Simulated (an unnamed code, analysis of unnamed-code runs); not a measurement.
# Al2ZnS4 (Fd-3m):Zn_S, thermodynamic levels from a 56-atom cell

Wanted: the transition levels of a antisite in Al2ZnS4 (Fd-3m), from a cell of 56 host atoms with 1 S taken out and 1 Zn put in.

Calculated with the unnamed code; place-levels on PBEsol runs: charge-transition levels and formation energies with image-charge correction and potential alignment at the atomic sites; PAW set soft_1.

### 1. Set-up

The cell holds 56 atoms: 16 Al, 9 Zn and 31 S. Cell: a = 9.974 Å, b = 9.974 Å, c = 9.974 Å, α = 90.0°, β = 90.0°, γ = 90.0°. It derives from Al2ZnS4 (space group Fd-3m). Nearest the centre at fractional (0.384, 0.616, 0.616): Zn26 at 0.00 Å, Zn18 at 2.32 Å, Al12 at 2.41 Å, Al1 at 2.41 Å, Al6 at 2.41 Å, S56 at 3.27 Å, S51 at 3.27 Å, S33 at 3.27 Å.

Screening for the image-charge correction: ε∞ = 6.54, ε0 = 11.03, from a response run on this crystal (DFPT, PBEsol) at that run's own cell.

The cell's shortest repeat is 10.0 Å.

### 2. Charge states

A transition level is the Fermi level at which two charge states cost the same, so each charge needs its own total energy, at its own relaxed structure.

Random displacements of about 0.05 Å break the site symmetry at the start, so that the relaxation can reach a distorted minimum if there is one. Forces are taken at the zone centre alone. The cell holds 2 electrons more than the neutral one, with a uniform background that keeps it neutral on the whole.

The sampling was tested on the host first: at the k-points planned (1x1x1 Gamma-centred) its energy lies 0.037 eV an atom from the dense-mesh value, so the final energies take a denser sampling.

One state's input; the others differ in charge, spin, start and seed, and in occupations where the table says so.

Contents of qm2.relax_smeared/input.yaml:

```yaml
crystal:
  lattice:
    - [9.97351626, 0.0, 0.0]
    - [0.0, 9.97351626, 0.0]
    - [0.0, 0.0, 9.97351626]
  atoms:
    - { symbol: Al, position: [0.375, 0.375, 0.625] }
    - { symbol: Al, position: [0.375, 0.875, 0.125] }
[... 3 atom lines left out ...]
    - { symbol: Al, position: [0.375, 0.625, 0.375] }
[... 5 atom lines left out ...]
    - { symbol: Al, position: [0.625, 0.625, 0.625] }
[... 2 atom lines left out ...]
    - { symbol: Al, position: [0.625, 0.375, 0.375] }
[... 2 atom lines left out ...]
    - { symbol: Zn, position: [0.25, 0.75, 0.75] }
[... 4 atom lines left out ...]
    - { symbol: Zn, position: [0.5, 0.0, 0.5] }
    - { symbol: Zn, position: [0.5, 0.5, 0.0] }
[... 1 atom line left out ...]
    - { symbol: S, position: [0.38407402, 0.61592598, 0.61592598] }
[... 2 atom lines left out ...]
    - { symbol: S, position: [0.36592598, 0.36592598, 0.86592598] }
    - { symbol: S, position: [0.36592598, 0.86592598, 0.36592598] }
[... 2 atom lines left out ...]
    - { symbol: S, position: [0.38407402, 0.38407402, 0.38407402] }
    - { symbol: S, position: [0.38407402, 0.88407402, 0.88407402] }
[... 6 atom lines left out ...]
    - { symbol: S, position: [0.13407402, 0.36592598, 0.63407402] }
[... 2 atom lines left out ...]
    - { symbol: S, position: [0.63407402, 0.86592598, 0.63407402] }
[... 1 atom line left out ...]
    - { symbol: S, position: [0.13407402, 0.63407402, 0.36592598] }
[... 1 atom line left out ...]
    - { symbol: S, position: [0.63407402, 0.63407402, 0.86592598] }
[... 1 atom line left out ...]
    - { symbol: S, position: [0.11592598, 0.88407402, 0.61592598] }
    - { symbol: S, position: [0.61592598, 0.38407402, 0.61592598] }
[... 2 atom lines left out ...]
    - { symbol: S, position: [0.11592598, 0.61592598, 0.88407402] }
[... 1 atom line left out ...]
    - { symbol: S, position: [0.61592598, 0.61592598, 0.38407402] }
  supercell: [1, 1, 1]
  defects: [{ substitution: { at: 25, symbol: Zn } }]
total_charge: -2
basis:
  ecutwfc: 420
  xc_grid: 2
hamiltonian:
  xc: pbesol
  pseudopotentials: { kind: paw, paw: { folder: soft_1 }, xc_functional: pbe }
kpoints:
  mp_grid: { grid: [1, 1, 1] }
scf:
  occupations: { method: fermi_dirac, width: 0.01 }
  max_iter: 100
output:
  forces: true
  charged_corrections: { epsilon: 6.54, static_epsilon: 11.03 }
relax:
  f_tol: 0.01
  max_steps: 80
  random_displacement: { amplitude: 0.05, seed: 7991 }
checkpoint:
  write: "../qm2.relax_smeared.run"
  compress: false
  write_wavefunctions: true
  write_every: 100000
```

On the command line:

```bash
$ dft run input.yaml --threads 4 --pin off --max-ram 7536MiB --backend cpu --events-out ev --progress --plain --runs-dir out
```

The relaxed structure is kept and the sampling changed to a 2×2×2 shifted mesh.

The run of this state that the levels use, under PBEsol:

Contents of qm2.point/input.yaml:

```yaml
crystal:
  checkpoint: "../qm2.relax_smeared.run"
  host: checkpoint
total_charge: -2
basis:
  ecutwfc: 420
  xc_grid: 2
hamiltonian:
  xc: pbesol
  pseudopotentials: { kind: paw, paw: { folder: soft_1 }, xc_functional: pbe }
kpoints:
  mp_grid: { grid: [2, 2, 2], shift: [0.5, 0.5, 0.5] }
scf:
  occupations: { method: fermi_dirac, width: 0.01 }
  max_iter: 100
output:
  forces: true
  eigenvalues: true
  charged_corrections:
    epsilon: 6.54
    static_epsilon: 11.03
    defect_position: [0.384074, 0.615926, 0.615926]
  eigenstates: { localisation: true }
  populations: true
  band_densities: [{ bands: [v1, v1] }, { bands: [c1, c1] }]
  write_density: true
  write_potential: true
  volumetric_format: npy
checkpoint:
  read: "../qm2.relax_smeared.run"
  write: "../qm2.point.run"
  compress: false
  write_wavefunctions: false
  write_every: 100000
```

Relaxations under PBEsol at the zone centre alone; times on 4 threads of Arm Neoverse V1, shared host:

| charge | moment (μB) | occupations | outcome | steps | largest displacement against the far atoms (Å) | time |
| --- | --- | --- | --- | --- | --- | --- |
| −2 | 0 | fermi-dirac | converged | 24 | 0.63 | 2.1 min |
| −1 | 1 | fermi-dirac | converged | 24 | 0.54 | 5.2 min |
| −2 | 2 | fermi-dirac | converged | 22 | 0.58 | 4.4 min |

Single points under PBEsol at a 2×2×2 shifted mesh; times on 4 threads of Arm Neoverse V1, shared host:

```csv
charge,moment (μB),occupations,outcome,time
−2,0,fermi-dirac,converged,91 s
−1,1,fermi-dirac,converged,3.1 min
−2,2,fermi-dirac,converged,3.8 min
```

Distances (Å) from Zn26 to the nearest atoms after relaxation with PBEsol:

| charge | moment (μB) | 1. | 2. | 3. | 4. | 5. | 6. |
| --- | --- | --- | --- | --- | --- | --- | --- |
| −2 | 0 | Zn 2.34 | Al 2.59 | Al 2.61 | S 3.03 | S 3.05 | Al 3.28 |
| −2 | 2 | Zn 2.32 | Al 2.55 | Al 2.55 | S 3.04 | S 3.04 | Al 3.17 |
| −1 | 1 | Zn 2.32 | Al 2.57 | Al 2.60 | S 3.08 | S 3.10 | Al 3.16 |

### 3. Placing the levels, PBEsol

A charged cell interacts with its images and the background, and its potential has another zero than the host's. place-levels removes the first by a point-charge model, screened by the static dielectric constant since the ions have relaxed around the charge, and the second by comparing potentials at atoms far from the defect.

The host is a run of the defect-free crystal in the same cutoffs, grids and k-points, so that basis and sampling errors cancel in part in the differences. Its band edges come from a run of the primitive cell that searches the zone for them. Chemical potentials are energies per atom of S (S12 rings, Pnnm, not the stable S8 form) and Zn (hcp), run with the same functional and cutoff.

Contents of levels.point.yaml:

```yaml
host:
  run: host.point.run
  levels_from: { run: edges.point.run }
states: [qm2.point.run, qm1_M1.point.run, qm2_M2.point.run]
geometry_from:
  qm2.point.run: qm2.relax_smeared.run
  qm1_M1.point.run: qm1_M1.relax_smeared.run
  qm2_M2.point.run: qm2_M2.relax_smeared.run
  host.point.run: host.relax.run
chemical_potentials:
  S:
    energy: -884.879195
    dataset: "<sha256 of the dataset>"
  Zn:
    energy: -3280.905506
    dataset: "<sha256 of the dataset>"
epsilon: 6.54
static_epsilon: 11.03
vertical:
  - { from: qm2.point.run, to: qm2.point_neutral.run }
  - { from: qm1_M1.point.run, to: qm1_M1.point_neutral.run }
  - { from: qm2_M2.point.run, to: qm2_M2.point_neutral.run }
```

On the command line:

```bash
$ dft place-levels levels.point.yaml -- --threads 4 --pin off --max-ram 7536MiB
```

Numbers of over 12 decimals in the logs are rounded to 6 here.

Log:

```text
[... repeated set-up lines and file paths are left out, and long positions are rounded to six places ...]
(-1/-2) 2.373 eV above the valence edge (+3.144 eV without the band-filling correction), 0.000 eV under the conduction edge
formation energy of charge -1: +7.742 eV with the Fermi level at the valence edge
formation energy of charge -2: +10.115 eV with the Fermi level at the valence edge
vertical -2 to 0: no energy, since no alignment is typed
  the change from vertical[0].from (qm2.point.run) to vertical[0].to (qm2.point_neutral.run): by its potential at epsilon 6.54 it stands at 0.435 0.617 0.560, with an rms radius of about 6.3 Å (3.6 3.7 3.6 Å across the planes of the cell's vectors); [...]
vertical -1 to 0: no energy, since no alignment is typed
  the change from vertical[1].from (qm1_M1.point.run) to vertical[1].to (qm1_M1.point_neutral.run): by its potential at epsilon 6.54 it stands at 0.452 0.544 0.606, with an rms radius of about 5.5 Å (3.2 3.2 3.1 Å across the planes of the cell's vectors); [...]
vertical -2 to 0: no energy, since no alignment is typed
  the change from vertical[2].from (qm2_M2.point.run) to vertical[2].to (qm2_M2.point_neutral.run): by its potential at epsilon 6.54 it stands at 0.371 0.530 0.530, with an rms radius of about 5.3 Å (3.1 3.0 3.0 Å across the planes of the cell's vectors); [...]
  edges by pbesol of host.levels_from (edges.point.run), its mesh sampled to repeats of 35.26 Å (the valence edge +0.101 eV and the conduction edge -0.305 eV from those of the host's own run), gap 2.373 eV; the host is sampled to repeats of 28.21 Å
  the defect's cells are sampled to repeats of 28.21 Å, like sampling
  charge -1: -65398.6008 eV with its correction of +0.133 eV, at epsilon 11.03, aligned at sites: +0.0529 eV, mean over 29 atomic sites at or beyond 4.99 Å from the host's site at [0.3842, 0.6158, 0.6158] by the defect at [0.3841, 0.6159, 0.6159], with [...]
  charge -2: -65389.2395 eV with its correction of +0.532 eV, at epsilon 11.03, aligned at sites: +0.1056 eV, mean over 29 atomic sites at or beyond 4.99 Å from the host's site at [0.3842, 0.6158, 0.6158] by the defect at [0.3841, 0.6159, 0.6159], with [...]
  states[2] (qm2_M2.point.run): levels filled in part (TS 0.003 eV): its energy is of no whole electron's
  charge -2: states[0] (qm2.point.run) stands 0.067 eV higher, with a moment of 0.00 μB against 2.00
  states[0] (qm2.point.run): levels filled in part (TS 0.002 eV): its energy is of no whole electron's
  of states[1] (qm1_M1.point.run): it parts from the run at its places by a charge that spreads by about 3.2 Å along one vector (1.7 Å or more is wide), by its potential at epsilon 6.54, taken for that of held ions (one typed too small widens it), where the [...]
  of states[2] (qm2_M2.point.run): it parts from the run at its places by a charge that spreads by about 3.1 Å along one vector (1.7 Å or more is wide), by its potential at epsilon 6.54, taken for that of held ions (one typed too small widens it), where the [...]
  of states[0] (qm2.point.run): it parts from the run at its places by a charge that spreads by about 3.7 Å along one vector (1.7 Å or more is wide), by its potential at epsilon 6.54, taken for that of held ions (one typed too small widens it), where the cell [...]
  vertical[0].from (qm2.point.run): levels filled in part (TS 0.002 eV): its energy is of no whole electron's
  of vertical[0].from (qm2.point.run): its displacements don't fall off away from the defect: farther atoms stand 0.051 Å off the host's places. [...]
  of vertical[0].to (qm2.point_neutral.run): its displacements don't fall off away from the defect: farther atoms stand 0.051 Å off the host's places. [...]
  of vertical[1].from (qm1_M1.point.run): its sublattices stand up to 0.0990 Å off the host's, which by the two runs' forces adds about +0.08 eV to its energy against the host's, and moves the band edges: relax the crystal first, and build the cells on it; [...]
  vertical[2].from (qm2_M2.point.run): levels filled in part (TS 0.003 eV): its energy is of no whole electron's
  of vertical[2].from (qm2_M2.point.run): its sublattices stand up to 0.0711 Å off the host's, which by the two runs' forces adds about +0.05 eV to its energy against the host's, and moves the band edges: relax the crystal first, and build the cells on it; [...]
```

Run time: 0.47 s. Hardware: 4 threads of Arm Neoverse V1, shared host.

Levels between the charges placed, in eV above the valence top:

|  | gap (eV) | (−1/−2) |
| --- | --- | --- |
| PBEsol | 2.37 | 2.37 |

Corrections by state:

| charge | moment (μB) | image terms and alignment (eV) | band filling (eV) | ε used | over the lowest of its charge, as the program ranks them, band filling apart (eV) |
| --- | --- | --- | --- | --- | --- |
| −1 | 1.0 | 0.133 | - | 11.03 | 0.000 |
| −2 | 2.0 | 0.532 | -0.771 | 11.03 | 0.000 |
| −2 | 0.0 | 0.497 | - | 11.03 | 0.067 |

The charged structures listed were also run neutral, and place-levels reads from each pair, by the potential or the spins, how wide the charge is by which they differ; that can be the carrier of either run.

```csv
charge,rms radius (Å),spread where it is widest against the cell (Å),wide from (Å),reading
−1,5.5,3.16,1.73,wide
−2,5.3,3.11,1.73,wide
```

The neutral runs of these pairs need not share the spin of the lowest neutral state, and very wide values only mean spread over the cell.

From the program's caveats on the states, each cut to its opening words:

- charge −1 (1 μB): it parts from the run at its places by a charge that spreads by about 3.2 Å along one vector (1.7 Å or more is wide), by its potential at epsilon 6.54, taken [...]
- charge −1 (1 μB): the host's ions (past the first shell or, of a walk that freed a part, those that it held) aren't shown at rest: they stand up to 0.219 Å off their sites, 0.30 [...]
- charge −1 (1 μB): its sublattices stand up to 0.0990 Å off the host's, which by the two runs' forces adds about +0.08 eV to its energy against the host's, and moves the band [...]
- charge −1 (1 μB): its moments are held at its close (magnetization.spin_locking), by a field of 0.093 eV a Bohr magneton, and its energy and levels are of the state that this [...]
- charge −2 (2 μB): it parts from the run at its places by a charge that spreads by about 3.1 Å along one vector (1.7 Å or more is wide), by its potential at epsilon 6.54, taken [...]
- charge −2 (2 μB): a band-filling correction moves a carrier to the host's band edge, which changes its energy by -0.771 eV
- charge −2 (2 μB): its alignment with the host at atomic sites is doubtful: the mean over the far sites moves by -0.0525 eV from their farther parts to their nearer, more than [...]
- charge −2 (2 μB): the host's ions (past the first shell or, of a walk that freed a part, those that it held) aren't shown at rest: they stand up to 0.224 Å off their sites, 0.32 [...]
- charge −2 (2 μB): its sublattices stand up to 0.0711 Å off the host's, which by the two runs' forces adds about +0.05 eV to its energy against the host's, and moves the band [...]
- charge −2 (2 μB): its moments are held at its close (magnetization.spin_locking), by a field of 0.098 eV a Bohr magneton, and its energy and levels are of the state that this [...]
- charge −2: it parts from the run at its places by a charge that spreads by about 3.7 Å along one vector (1.7 Å or more is wide), by its potential at epsilon 6.54, taken [...]
- charge −2: its alignment with the host at atomic sites is doubtful: the mean over the far sites moves by -0.0773 eV from their farther parts to their nearer, more than [...]
- charge −2: the host's ions (past the first shell or, of a walk that freed a part, those that it held) aren't shown at rest: they stand up to 0.215 Å off their sites, 0.23 [...]
- charge −2: its sublattices stand up to 0.1526 Å off the host's, which by the two runs' forces adds about +0.18 eV to its energy against the host's, and moves the band [...]

Formation energies (eV), elemental references (Δμ(S) = 0.00 eV, Δμ(Zn) = 0.00 eV):

```csv
charge,Fermi level at the valence top,at the conduction bottom
−1,7.74,5.37
−2,10.11,5.37
```

### 4. Effect of the sampling

The relaxations' own energies give the levels at their sampling, for comparison.

Contents of levels.relax_mesh.yaml:

```yaml
host:
  run: host.relax.run
  levels_from: { run: edges.relax.run }
states: [qm2.relax_smeared.run, qm1_M1.relax_smeared.run, qm2_M2.relax_smeared.run]
chemical_potentials:
  S:
    energy: -884.879195
    dataset: "<sha256 of the dataset>"
  Zn:
    energy: -3280.905506
    dataset: "<sha256 of the dataset>"
```

On the command line:

```bash
$ dft place-levels levels.relax_mesh.yaml -- --threads 4 --pin off --max-ram 7536MiB
```

Log:

```text
[...]
formation energy of charge -1: +6.804 eV with the Fermi level at the valence edge
formation energy of charge -2: +9.242 eV with the Fermi level at the valence edge
  edges by pbesol of host.levels_from (edges.relax.run), its mesh sampled to repeats of 35.26 Å (the valence edge -0.002 eV and the conduction edge -0.007 eV from those of the host's own run), gap 2.373 eV; the host is sampled to repeats of 9.97 Å
[... the lines on each state left out ...]
```

Elapsed: 0.15 s, on 4 threads.

Levels between neighbouring charges, in eV above the valence top:

```
                       gap (eV)  (−1/−2)
the zone centre alone      2.37     2.44
 a 2×2×2 shifted mesh      2.37     2.37
```

Going from the zone centre alone to a 2×2×2 shifted mesh moves formation energies against the elements by up to 0.94 eV; band-filling terms, which differ between samplings, are in these energies.

### 5. Summary of results

* gap of the host: 2.37 eV (PBEsol)
* level (minus 1/minus 2): 2.37 eV above the valence top, at the conduction bottom (3.14 eV above the valence top without the band-filling term)
* lowest of the charges placed, just above the valence top (0.02 eV): −1
* lowest of the charges placed, just below the conduction bottom (0.02 eV): −1
* lowest formation energy at mid-gap of the charges run, elemental references: 6.56 eV

Of the charges placed (−2 and −1), −1 is the lowest from 0.02 eV above the valence top to 0.02 eV below the conduction bottom, a gap of 2.37 eV. Charges above −1 were not placed, so these runs say nothing of levels that involve them. States placed: −1 at 1 μB; −2 at 2 μB and 0 μB. Other spin states or structures, where not listed, weren't placed. The program finds carriers beyond a band edge of the host and adds a band-filling term at charge −2 (-0.77 eV); steps to such a charge show no bound level, and a defect level inside a band would be read the same way. Going from the zone centre alone to a 2×2×2 shifted mesh moves formation energies against the elements by up to 0.94 eV; band-filling terms, which differ between samplings, are in these energies. The program doubts the alignment of potentials for at least one state, a sign that the cell is small. What this leaves open: PBEsol makes the gap too small and tends to spread out bound carriers; force components of up to 0.53 eV/Å remain in a run at the final settings.

[Logs are printed without paths, hosts, clocks, repeated set-up lines and the standing remarks that a program may print on its own settings, such as how far it seeks lower states.]

[Hosts, paths, dates, database ids (printed as entryN), source tags and the programs' standing remarks are cut or masked in the printed files.]

[Where a table of states has a column of steps, it counts the stored structures, which are thinned; the runs took as many ionic steps or more.]

[A defect's name tells the site on which it was built; relaxed atoms can leave that site.]

[For some hosts the program warned that the k-mesh of the response run may be too coarse for force constants and the static dielectric constant; such warnings are not shown here.]
